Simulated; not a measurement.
# Si3N4 (P6_3/m): Nb_Si, q = 0, part 2 of 2

Aim: the structure, spin and electronic states of Nb_Si in Si3N4 (P6_3/m) with charge 0. The model is a cell of 126 host atoms with 1 Si taken out and 1 Nb put in.

Plane-wave PAW DFT, PBEsol; relaxation and single points of a defect supercell.

So far: Starting point; Geometry, PBEsol.

**2. Geometry, PBEsol (continued)**

Level of this step: plane-wave PAW DFT, PBEsol; relaxation of all atoms of a defect supercell; PAW set soft_1.

Relaxation path:

```
step  energy less that of the first step (eV)  largest force component (eV/Å)
   1                                   0.0000                          6.8632
   2                                  -5.2073                          1.9650
   3                                  -6.8668                          1.0491
   4                                  -6.9607                          0.4641
   5                                  -6.9828                          0.3044
   6                                  -6.9909                          0.0469
   7                                  -6.9914                          0.0172
```

The atoms that moved most (Å, from the sites as typed, ahead of the random displacement):

```
atom      dx      dy      dz  length
 N71   0.012   0.127  -0.233   0.266
N113   0.011   0.126   0.233   0.265
Nb44   0.160   0.173  -0.001   0.236
 N62   0.180  -0.146   0.001   0.232
 N83  -0.155  -0.040   0.000   0.160
 N76   0.021  -0.108   0.000   0.111
Si52   0.039  -0.091   0.000   0.100
 N35  -0.008   0.093  -0.021   0.095
```

The largest force component ends at 0.0172 eV/Å, within the tolerance of 0.02 eV/Å. The energy fell by 6.99 eV, counted from the randomly displaced start.

Neighbours of Nb44 at the end:

```
atom  distance (Å)
 N71         1.924
N113         1.924
 N62         1.958
 N67         2.024
 N83         2.718
Si56         2.960
 Si2         2.985
Si86         2.986
Si89         3.015
Si47         3.015
```

**3. Single point**

Defect states can disperse in a cell of this size, so the energy is taken again at a 2×2×2 shifted mesh, on the relaxed structure. This run also reports how far each state near the gap is spread, and the spin density at the nuclei.

The sampling is now a 2×2×2 shifted mesh.

q0_M1.point/input.yaml

```yaml
crystal:
  checkpoint: "../q0_M1.relax.run"
  host: checkpoint
basis:
  ecutwfc: 420
  xc_grid: 2
hamiltonian:
  xc: pbesol
  pseudopotentials: { kind: paw, paw: { folder: soft_1 }, xc_functional: pbe }
kpoints:
  mp_grid: { grid: [2, 2, 2], shift: [0.5, 0.5, 0.5] }
magnetization:
  spin_polarized: true
  initial_magnetization: 1
  spin_locking: { lock_magnetization: hard }
scf:
  occupations: { method: fermi_dirac, width: 0.01 }
  max_iter: 100
output:
  forces: true
  eigenvalues: true
  charged_corrections:
    epsilon: [4.29, 4.29, 4.37]
    static_epsilon: [8.29, 8.29, 8.25]
    defect_position: [0.352834, 0.473222, 0.583333]
  eigenstates: { localisation: true }
  populations: true
  efg: {}
  band_densities: [{ bands: [v1, v1] }, { bands: [c1, c1] }]
  write_density: true
  write_potential: true
  volumetric_format: npy
checkpoint:
  read: "../q0_M1.relax.run"
  write: "../q0_M1.point.run"
  compress: false
  write_wavefunctions: false
  write_every: 100000
```

Launch:

```
$ dft run input.yaml --threads 4 --pin off --max-ram 15073MiB --backend cpu --events-out ev --progress --plain --runs-dir out
```

Numbers of over 12 decimals in the logs are rounded to 6 here.

Output:

```text
[...]
crystal.checkpoint: the structure is that of <dir>, a `relax` run, at its step 7: its result, under pbesol at a charge of 0 e; 126 atoms read, 1 with a starting moment; crystal.structure_sha256 for this input is
Nb: output.efg is read without spin–orbit coupling, which moves field gradients at and beside such atoms by some per cent and up to a factor of two; PAW files take it under magnetization.noncollinear and magnetization.spin_orbit
[...]
Crystal: 126 atoms, lattice volume = 1318.628 Å³
Basis set: ecut = 420 eV, 25805 PW (Γ), exchange–correlation on 180×180×120 points (8 copies of the dense FFT grid, shifted against one another)
Bands: 419, of which v1, the nominal top of the filled ones, is band 293 counted from 1 (292 counted from 0)
Symmetry: 1 space group operations
[...]
k-points: 4 of 8 (time reversal used)
[...]
Stability of the state it starts from, as read at its close in the collinear treatment: not read negative (Ritz values of 1 − χ₀K, real part plus size of imaginary part, from 1.1 to 1.6, by its mixing steps under no symmetry); [...]
Starting moments: Σ|m| = 1 μB on 1 of 126 sites; this step starts from the density that it was given
[...]
iter 1 solved again at ethr=1.14e-7 eV; its pass at ethr=3.10e-3 eV (dr2=6.69e-4 eV) is discarded
[...]
SCF iter   5: F=-64835.291137 eV  HF=-64835.291137 eV  |F-HF|=2.62e-10  |Δ(HF+E_count)|=   2.98e-8  Δρ=4.36e-7 (↑4.36e-7 ↓4.20e-7)  dr2=1.33e-8  dr2_m=4.74e-11  M=1.000 μB ∫|m|=1.095 μB  ethr=6.17e-12  ⟨swp⟩=7.5  Hψ=16723  notcnv=0
SCF 1 converged in 5 iterations: F = -64835.291137 eV  dr2 = 1.33e-8
[...]
SCF converged after 5 iterations
Magnetization: 1.0000 μB (293.0000 up, 292.0000 down)
Absolute magnetization: 1.0969 μB (∫|ρ↑−ρ↓|, with the PAW one-centre terms)
[...]
Per-site moments (μB) at R_I (Å): [(4.293393628704765e-5, 0.712454), (0.00490183, 0.696913), (3.506653888473505e-5, 0.711292), [... 123 left out ...]
Free energy (F): -64835.291137 eV
[...]
Internal energy: -64835.291137 eV  (E = F + TS)
E sigma→0 (E₀):  -64835.291137 eV
Fermi energy:    10.926474 (↑ 10.926474, ↓ 9.797612) eV
[...]
--- Forces (eV/Å), atoms counted from 1 ---
  atom   1  Si     0.00030687    -0.00275498    -0.00040373
  atom   2  Si     0.00120289     0.00144121    -0.01086476
  [... 41 atoms left out ...]
  atom  44  Nb     0.00460545     0.01600036     0.00568596
  [... 4 atoms left out ...]
  atom  49  Si     0.00412883     0.00015274     0.00385849
  [... 12 atoms left out ...]
  atom  62  N      0.00758346    -0.00215559    -0.00253243
  [... 4 atoms left out ...]
  atom  67  N     -0.01119965    -0.01234903    -0.00197965
  [... 3 atoms left out ...]
  atom  71  N      0.00114919    -0.00136602     0.00467425
  [... 11 atoms left out ...]
  atom  83  N      0.01008095    -0.00932424     0.00193254
  [... 2 atoms left out ...]
  atom  86  Si     0.00232672     0.00232712     0.01191376
  [... 4 atoms left out ...]
  atom  91  Si     0.00438170     0.00140515    -0.00454118
  [... 21 atoms left out ...]
  atom 113  N      0.00288589    -0.00089659    -0.00873430
  [... 13 atoms left out ...]
  max |Σ_I F_I| component: 1.91e-5 eV/Å
--- PAW observables at the nuclei: V_zz in 10²¹ V/m², potentials from the cell's mean, atoms counted from 1 ---
  [... 2 lines on atoms farther from the defect left out ...]
  atom   2  Si V_zz =    -1.213205   η = 0.8232   by run symmetry: allowed
            electrostatic potential = -1360.278676 V   contact ρ = 12820.669570 e/Å³   contact ρ_s (e/Å³): all electrons +0.343786, valence +0.349459
  [... 82 lines on atoms farther from the defect left out ...]
  atom  44  Nb V_zz =    +8.923320   η = 0.4983   by run symmetry: allowed
[...]
atom  49  Si V_zz =    +1.197746   η = 0.6845   by run symmetry: allowed
[...]
atom  62  N  V_zz =    +2.255128   η = 0.5059   by run symmetry: allowed
[...]
atom  67  N  V_zz =    -3.211921   η = 0.8300   by run symmetry: allowed
[...]
atom  71  N  V_zz =    +2.361053   η = 0.3301   by run symmetry: allowed
[...]
atom  83  N  V_zz =    -3.433689   η = 0.0139   by run symmetry: allowed
[...]
atom  86  Si V_zz =    -1.212537   η = 0.8215   by run symmetry: allowed
[...]
atom  91  Si V_zz =    +1.197377   η = 0.6837   by run symmetry: allowed
[...]
atom 113  N  V_zz =    +2.359109   η = 0.3270   by run symmetry: allowed
[...]
--- Band table (eV; the first three rows and the last of 8) ---
[...]
[... further k-points left out ...]
--- Löwdin populations: 126 sites ---
  site symbol       q [e]    m [muB]
     0     Si      2.6432     0.0001
     1     Si      2.6670     0.0151
  [... 41 atoms left out ...]
    43     Nb     11.9597     0.7712
  [... 4 atoms left out ...]
    48     Si      2.6558     0.0048
  [... 12 atoms left out ...]
    61      N      5.8190     0.0000
  [... 4 atoms left out ...]
    66      N      5.8467     0.0453
  [... 3 atoms left out ...]
    70      N      5.7872    -0.0046
  [... 11 atoms left out ...]
    82      N      5.8802    -0.0037
  [... 2 atoms left out ...]
    85     Si      2.6669     0.0151
  [... 4 atoms left out ...]
    90     Si      2.6557     0.0048
  [... 21 atoms left out ...]
   112      N      5.7873    -0.0045
  [... 13 atoms left out ...]
  spilling = 0.013836 (of n_electrons = 585.000000)
--- Band densities, each state counted as filled ---
  window                                       electrons  max residual (eV)  cut levels
  bands: [v1, v1]                    1.000000 + 1.000000             2.2e-4           0
  bands: [c1, c1]                    1.000000 + 1.000000             1.8e-4           0
```

It took 8.9 min on 4 threads of Arm Neoverse V1, shared host; peak memory 10 GiB.

In the SCF lines HF is the Harris–Foulkes energy and dr2 the Hartree energy of the density residual, in eV; the loop may stop once dr2 is under the threshold and the program's other checks hold. Hψ counts applications of the Hamiltonian.

Under PBEsol at a 2×2×2 shifted mesh the largest force component on this structure is 0.02 eV/Å.

States next to the filling edge at the first k-point, on the run's own zero (eigenstates.tsv). The participation number counts the atoms that a state is spread over, of 126; bands count from 0.

```
spin  band  energy (eV)  occupation  participation  largest share on  share
down   286        7.727        1.00           47.0               N62   0.07
down   287        7.774        1.00           63.5              N106   0.04
down   288        7.873        1.00           31.0               N20   0.07
down   289        7.915        1.00           29.8               N64   0.07
down   290        7.972        1.00           78.7               N25   0.02
down   291        8.026        1.00           56.7               N64   0.04
down   292       11.479        0.00            3.6              Nb44   0.51
down   293       11.501        0.00            3.8              Nb44   0.50
down   294       12.108        0.00            7.7              Nb44   0.33
down   295       12.633        0.00            8.1              Nb44   0.33
down   296       12.787        0.00           53.3              Nb44   0.09
  up   287        7.770        1.00           63.7              N106   0.03
  up   288        7.869        1.00           31.4               N20   0.07
  up   289        7.913        1.00           29.5               N22   0.07
  up   290        7.967        1.00           78.8               N25   0.02
  up   291        8.024        1.00           56.6               N64   0.04
  up   292       10.597        1.00            3.3              Nb44   0.53
  up   293       11.255        0.00            3.5              Nb44   0.51
  up   294       11.970        0.00            7.2              Nb44   0.34
  up   295       12.415        0.00            6.6              Nb44   0.37
  up   296       12.722        0.00           23.9              Nb44   0.18
  up   297       12.843        0.00          100.6              Nb44   0.03
```

Under PBEsol at the first k-point of a 2×2×2 shifted mesh, the highest filled state is spin up, spread over 3 of 126 atoms, and the lowest empty one, 0.66 eV above it, is spin up, spread over 3 of 126 atoms.

Löwdin populations of the atoms near the centre, and their excess over far atoms of the same element, which can also hold differences between inequivalent host sites (the log counts sites from 0):

```
atom  distance from the centre (Å)  electrons  excess
Nb44                          0.23     11.960       -
 N67                          1.79      5.847  -0.058
 N62                          1.96      5.819  -0.086
N113                          2.00      5.787  -0.118
 N71                          2.00      5.787  -0.118
 N83                          2.94      5.880  -0.025
 Si2                          2.97      2.667   0.024
Si86                          2.97      2.667   0.024
```

The largest moments in the atoms' spheres: Nb44 0.33, N67 0.02, N77 0.01, Si86 0.00, Si2 0.00, Si56 0.00 μB.

Isotropic hyperfine couplings from the contact spin densities (Fermi contact term with core polarisation, no dipolar part), the largest:

```
atom  isotope  distance from the centre (Å)  contact spin density (e/Å³)  A (MHz)
Nb44     93Nb                          0.23                        -1.19   -193.6
Si56     29Si                          3.09                        0.350    -46.0
Si86     29Si                          2.97                        0.344    -45.3
 Si2     29Si                          2.97                        0.344    -45.3
Si52     29Si                          3.10                        0.240    -31.6
Si89     29Si                          3.15                        0.143    -18.8
Si47     29Si                          3.15                        0.142    -18.8
Si53     29Si                          4.67                        0.119    -15.7
 N77      14N                          3.31                        0.129      6.2
 N62      14N                          1.96                      -0.0817     -3.9
```

Spin density in the ab plane at fractional z = 0.583, through the centre, with atoms of Si and Nb and N within 0.45 Å of it.

Ten even steps from '0' (-0.02 e/Å³) to '9' (0.40 e/Å³), each cell a mean:
```
0000000000000000000000000000000000000
0000000000000000000000000000000000000
0000000000000000000000000000000000000
0000000000000000000000000000000000000
0000000000000000000000000000000000000
0000000000000000000000000000000000000
0000000000000000000000000000000000000
0000000000000000000000000000000000000
0000000000000000001100000000000000000
0000000000000000122110000000000000000
0000000000000103752100000000000000000
0000000010002427621000000000000000000
0000000110013332100000000000000000000
0000000100289322100000000000000000000
0000000000231000000000000000000000000
0000000000000000000000000000000000000
0000000000000100000000000000000000000
0000000000000000000000000000000000000
0000000000000000000000000000000000000
0000000000000000000000000000000000000
0000000000000000000000000000000000000
0000000000000000000000000000000000000
0000000000000000000000000000000000000
0000000000000000000000000000000000000
```
Columns run along a (13.2 Å), rows up along b (13.2 Å). Atoms in or near the plane, at fractional coordinates: Si at (0.02, 0.81), Nb at (0.37, 0.48), Si at (0.69, 0.14), Si at (0.19, 0.20), Si at (0.53, 0.88), Si at (0.86, 0.55), Si at (0.12, 0.65), Si at (0.45, 0.31), Si at (0.79, 0.98), N at (0.00, 0.67), N at (0.33, 0.31), N at (0.67, 0.00), N at (0.21, 0.46), N at (0.55, 0.12) and more.

Valence density in the ab plane at fractional z = 0.583, through the centre, with atoms of Si and Nb and N within 0.45 Å of it. It is the smooth field of the valence electrons, not physical close to the nuclei.

Ten even steps from '0' (0.0 e/Å³) to '9' (5.0 e/Å³), each cell a mean:
```
0000000000000000000000245421000000000
0000000000000000000001111000000000000
0000000000000000000000000000000000000
0000000001210000000011000000000012210
0000000146520000001233100000001366420
0100001365200000002565100000001454210
3310001221000000013542000000000110001
6521000000000000001100000000000000025
5310000000000000000000000000000000146
1000000000000000000000000000000000121
0000000000000022100000000000000000000
0000000122112698300012210000000001100
0000002565227997100256520000000134210
0000014542136641001365200000001466300
0000001100012210001221000000002442100
0000000000025531000000000000000110000
0000000000266521000000000000000000000
0000000001232100000000000000000000000
0000000001000000000000000000000000000
0000000000000000000012110000000001221
0000001232100000001466310000000025641
0000013663100000012553100110000156410
0000025541000000001110012321001121000
0000011100000000000000036642000000000
```
Columns run along a (13.2 Å), rows up along b (13.2 Å). Atoms in or near the plane, at fractional coordinates: Si at (0.02, 0.81), Nb at (0.37, 0.48), Si at (0.69, 0.14), Si at (0.19, 0.20), Si at (0.53, 0.88), Si at (0.86, 0.55), Si at (0.12, 0.65), Si at (0.45, 0.31), Si at (0.79, 0.98), N at (0.00, 0.67), N at (0.33, 0.31), N at (0.67, 0.00), N at (0.21, 0.46), N at (0.55, 0.12) and more.

Electrostatic potential energy in the ab plane at fractional z = 0.583, through the centre, with atoms of Si and Nb and N within 0.45 Å of it. With pseudopotentials it is smooth inside the atoms' cores, unlike the true potential.

Ten even steps from '0' (-41 eV) to '9' (14 eV), each cell a mean:
```
9999999999999999999887621363463589999
9999999999999999986433678873346899999
8767899999999999853553789987889999999
3325899997688999732336899999999976686
6536899730179999866544799999998500353
3468998401699999996101799999997313752
4578766668999999995237999999999889876
0265332689999999998889999999999999962
2543644799999999999999999999999988741
8743358999999998899999999999997533577
9887899999998754579999999999873463589
9999999766884100279986578999852435899
9999985102740000589720279999875544699
9999983137731025898412699999998300599
9999998899876678876678999999997225899
9999999999852256332489999999999889999
9999999888610253553689999999999999999
9999986445646752346899999999999999999
9999843534899887789999999877889999999
9998624447999999999976785332689998668
9998754556999999987301543643799961038
9999984104999999985114743357999721379
9999972137999999998789875458876667999
9999987789999999999999851036433379999
```
Columns run along a (13.2 Å; values clipped at the 3rd and 97th percentile), rows up along b (13.2 Å). Atoms in or near the plane, at fractional coordinates: Si at (0.02, 0.81), Nb at (0.37, 0.48), Si at (0.69, 0.14), Si at (0.19, 0.20), Si at (0.53, 0.88), Si at (0.86, 0.55), Si at (0.12, 0.65), Si at (0.45, 0.31), Si at (0.79, 0.98), N at (0.00, 0.67), N at (0.33, 0.31), N at (0.67, 0.00), N at (0.21, 0.46), N at (0.55, 0.12) and more.

From the caveats of place-levels on the PBEsol run of this state at a 2×2×2 shifted mesh, each cut to its opening words:

- charge 0 (1 μB): flagged: stability check not made

**4. What came out**

```
charge                                                                 : 0
total moment                                                           : 1.00 μB, locked in the input
energy gained in the first finished relaxation of this state as set up : 6.99 eV, from the randomly displaced start
largest displacement from the ideal sites                              : 0.27 Å
neighbours of Nb44                                                     : N 1.92, N 1.92, N 1.96, N 2.02, N 2.72, Si 2.96, Si 2.99, Si 2.99, Si 3.02, Si 3.02 Å
move of Nb44 off its site                                              : 0.24 Å
highest filled state at the first k-point                              : spin up, spread over 3 of 126 atoms
lowest empty state at the first k-point                                : 0.66 eV above it, spin up, spread over 3 of 126 atoms
largest contact hyperfine coupling                                     : -194 MHz (93Nb, Nb44)
```

**Reading.** At charge 0 the cell relaxes by 6.99 eV from its start (a figure that depends in part on that start) in its first finished relaxation; after the last one (PBEsol) atoms stand up to 0.27 Å from the ideal sites; at the first k-point the highest filled state is spread over 3 of 126 atoms and the lowest empty one lies 0.66 eV above it. place-levels (PBEsol) holds charge 0 at 1 μB, and puts (+1/0) at 1.99 eV and (0/−1) at 3.09 eV above the valence top, with a gap of 4.19 eV. The energy fell by 6.991 eV from the randomly displaced start; against the sites as typed, N71 ends farthest off, by 0.27 Å. Limits: the images are only 8.7 Å apart; PBEsol makes the gap too small and tends to spread out bound carriers.

[Logs are printed without paths, hosts, clocks, repeated set-up lines and the standing remarks that a program may print on its own settings, such as how far it seeks lower states.]

[Hosts, paths, dates, database ids (printed as entryN), source tags and the programs' standing remarks are cut or masked in the printed files.]

[A defect's name tells the site on which it was built; relaxed atoms can leave that site.]

[For some hosts the program warned that the k-mesh of the response run may be too coarse for force constants and the static dielectric constant; such warnings are not shown here.]
